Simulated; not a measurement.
# Mg_Si in SiO2 (P3_121), charge −2, part 2 of 2

One charge state (−2) of a substitutional impurity in SiO2 (P3_121), run in a cell of 72 host atoms with 1 Si taken out and 1 Mg put in.

Plane-wave PAW DFT, r2SCAN; relaxation and single points of a defect supercell at fixed charge in a uniform background.

So far: The structure; Relaxation, r2SCAN.

### Step 3. Levels and charges at this geometry

Level of this step: plane-wave PAW DFT, r2SCAN; single point of a charged defect supercell on the structure relaxed with r2SCAN; PAW set soft_1.

The relaxed structure is kept and the sampling changed to a 2×2×2 shifted mesh. This run also reports how far each state near the gap is spread.

The sampling is now a 2×2×2 shifted mesh.

Contents of qm2.point/input.yaml:

```yaml
crystal:
  checkpoint: "../qm2.relax.run"
  host: checkpoint
total_charge: -2
basis:
  ecutwfc: 500
  xc_grid: 2
hamiltonian:
  xc: r2scan
  pseudopotentials: { kind: paw, paw: { folder: soft_1 } }
kpoints:
  mp_grid: { grid: [2, 2, 2], shift: [0.5, 0.5, 0.5] }
scf:
  occupations: { method: fermi_dirac, width: 0.01 }
  max_iter: 80
output:
  forces: true
  eigenvalues: true
  charged_corrections:
    epsilon: [2.49, 2.49, 2.52]
    static_epsilon: [4.64, 4.64, 4.86]
    defect_position: [0.265514, 0.265514, 0.5]
  eigenstates: { localisation: true }
  populations: true
checkpoint:
  read: "../qm2.relax.run"
  write: "../qm2.point.run"
  compress: false
  write_wavefunctions: false
  write_every: 100000
```

The run is started by

```bash
$ dft run input.yaml --threads 8 --pin off --max-ram 15073MiB --backend cpu --events-out ev --progress --plain --runs-dir out
```

Numbers of over 12 decimals in the logs are rounded to 6 here.

What it wrote:

```text
[...]
crystal.checkpoint: the structure is that of <dir>, a `relax` run, at its step 7: its result, under r2scan at a charge of -2 e; 72 atoms read, 0 with a starting moment; crystal.structure_sha256 for this input is
[...]
Crystal: 72 atoms, lattice volume = 908.797 Å³
Basis set: ecut = 500 eV, 23025 PW (Γ), exchange–correlation on 144×144×160 points (8 copies of the dense FFT grid, shifted against one another)
Bands: 268, of which v1, the nominal top of the filled ones, is band 196 counted from 1 (195 counted from 0)
Symmetry: 1 space group operations
[...]
k-points: 4 of 8 (time reversal used)
[...]
SCF iter   4: F=-43996.433113 eV  HF=-43996.433113 eV  |F-HF|=9.82e-9  |Δ(HF+E_count)|=   1.83e-8  Δρ=2.15e-6  dr2=4.10e-8  dr2_τ=2.34e-9  ethr=2.55e-11  ⟨swp⟩=8.0  Hψ=5401  notcnv=0
SCF 1 converged in 4 iterations: F = -43996.433113 eV  dr2 = 4.10e-8
[...]
SCF converged after 4 iterations
Free energy (F): -43996.433113 eV
[...]
Internal energy: -43996.433113 eV  (E = F + TS)
E sigma→0 (E₀):  -43996.433113 eV
Fermi energy:    6.124506 eV
[...]
--- Forces (eV/Å), atoms counted from 1 ---
  atom   1  Si    -0.00137583    -0.00216723     0.00620461
  atom   2  Si     0.00469895     0.00685956    -0.00356033
  [... 1 atom left out ...]
  atom   4  O      0.00565356    -0.00165414    -0.00523203
  [... 4 atoms left out ...]
  atom   9  O      0.00974344    -0.00177958    -0.00571232
  atom  10  Mg    -0.00291146    -0.01355381    -0.00064589
  [... 1 atom left out ...]
  atom  12  Si     0.00975752     0.00346510     0.00017738
  [... 1 atom left out ...]
  atom  14  O     -0.00401527     0.00256416     0.00647958
  [... 1 atom left out ...]
  atom  16  O     -0.00761423     0.00249467     0.00088125
  [... 13 atoms left out ...]
  atom  30  Si     0.00424202    -0.01087581     0.00363760
  [... 1 atom left out ...]
  atom  32  O     -0.00335257     0.00238271    -0.00477969
  [... 5 atoms left out ...]
  atom  38  Si    -0.00833121    -0.00707021     0.00057263
  [... 34 atoms left out ...]
  max |Σ_I F_I| component: 1.62e-3 eV/Å
[...]
F Makov-Payne    = n/a  (the rows are of the electrons' constant alone; dft place-levels tells what screens the charge)
[...]
--- Band table (eV) ---
[...]
[... further k-points left out ...]
--- Löwdin populations: 72 sites ---
  site symbol       q [e]
     0     Si      2.2094
     1     Si      2.2837
  [... 1 atom left out ...]
     3      O      7.0030
  [... 4 atoms left out ...]
     8      O      7.0076
     9     Mg      8.3414
  [... 1 atom left out ...]
    11     Si      2.2836
  [... 1 atom left out ...]
    13      O      7.0075
  [... 1 atom left out ...]
    15      O      7.0030
  [... 13 atoms left out ...]
    29     Si      2.2831
  [... 1 atom left out ...]
    31      O      6.8031
  [... 5 atoms left out ...]
    37     Si      2.2831
  [... 34 atoms left out ...]
  spilling = 0.013400 (of n_electrons = 392.000000)
```

It took 34 s on 8 threads of Intel Xeon Platinum 8223CL at 3.00GHz (Skylake/Cascade Lake), shared host; peak memory 5.7 GiB; 4.4 min of CPU time.

Under r2SCAN at a 2×2×2 shifted mesh the largest force component on this structure is 0.02 eV/Å.

From eigenstates.tsv, first k-point; energies on the run's zero. The participation number counts the atoms that a state is spread over, of 72; bands count from 0.

```csv
spin,band,energy (eV),occupation,participation,largest share on,share
both,190,2.728,2.00,6.6,O16,0.24
both,191,2.792,2.00,4.8,O9,0.32
both,192,2.975,2.00,5.8,O16,0.26
both,193,3.076,2.00,4.4,O14,0.36
both,194,3.117,2.00,6.2,O9,0.25
both,195,3.315,2.00,5.0,O4,0.29
both,196,9.353,0.00,62.1,O61,0.03
both,197,10.079,0.00,56.0,O49,0.04
both,198,10.099,0.00,51.6,O5,0.04
both,199,10.296,0.00,56.8,O67,0.03
both,200,10.812,0.00,53.3,O27,0.04
```

Under r2SCAN at the first k-point of a 2×2×2 shifted mesh, the highest filled state is spread over 5 of 72 atoms, and the lowest empty one, 6.04 eV above it, is spread over 62 of 72 atoms.

Löwdin populations of the atoms near the centre, and their excess over far atoms of the same element, which can also hold differences between inequivalent host sites (the log counts sites from 0):

```csv
atom,distance from the centre (Å),electrons,excess
Mg10,0.19,8.341,-
O16,1.80,7.003,0.203
O4,1.81,7.003,0.203
O14,2.00,7.008,0.207
O9,2.00,7.008,0.207
Si12,3.00,2.284,0.071
Si2,3.01,2.284,0.071
Si30,3.17,2.283,0.070
```

From the caveats of place-levels on the r2SCAN run of this state at a 2×2×2 shifted mesh, each cut to its opening words:

- charge −2: it parts from the run at its places by a charge that spreads by about 2.5 Å along one vector (1.9 Å or more is wide), by its potential at epsilon [2.49, 2.49, [...]
- charge −2: its alignment with the host at atomic sites is doubtful: the mean over the far sites moves by -0.1055 eV from their farther parts to their nearer, more than [...]
- charge −2: its displacements don't fall off away from the defect: farther atoms stand 0.074 Å off the host's places

### Step 4. Summary of results

```
charge                                                                 : −2
total moment                                                           : none, the run has no spin polarisation
energy gained in the first finished relaxation of this state as set up : 7.76 eV, from the randomly displaced start
largest displacement from the ideal sites                              : 0.46 Å
neighbours of Mg10                                                     : O 1.89, O 1.89, O 1.91, O 1.91, Si 3.10, Si 3.10, Si 3.11, Si 3.11 Å
move of Mg10 off its site                                              : 0.18 Å
highest filled state at the first k-point                              : spread over 5 of 72 atoms
lowest empty state at the first k-point                                : 6.04 eV above it, spread over 62 of 72 atoms
```

At charge −2 the cell relaxes by 7.76 eV from its start (a figure that depends in part on that start) in its first finished relaxation; after the last one (r2SCAN) atoms stand up to 0.46 Å from the ideal sites; at the first k-point the highest filled state is spread over 5 of 72 atoms and the lowest empty one lies 6.04 eV above it. place-levels (r2SCAN) holds charge −2 at 0 μB, and puts (−1/−2) at 2.34 eV above the valence top, with a gap of 6.60 eV. The energy fell by 7.760 eV from the randomly displaced start; against the sites as typed, O14 ends farthest off, by 0.46 Å, once the mean shift is taken out. Against a neutral run at the same places, place-levels reads the difference in charge as wide (2.51 Å where it is widest against the cell, wide from 1.88 Å); the carrier so read can be that of either run. What this leaves open: r2SCAN makes the gap too small and tends to spread out bound carriers.

[Logs are printed without paths, hosts, clocks, repeated set-up lines and the standing remarks that a program may print on its own settings, such as how far it seeks lower states.]

[Hosts, paths, dates, database ids (printed as entryN), source tags and the programs' standing remarks are cut or masked in the printed files.]

[A defect's name tells the site on which it was built; relaxed atoms can leave that site.]

[For some hosts the program warned that the k-mesh of the response run may be too coarse for force constants and the static dielectric constant; such warnings are not shown here.]
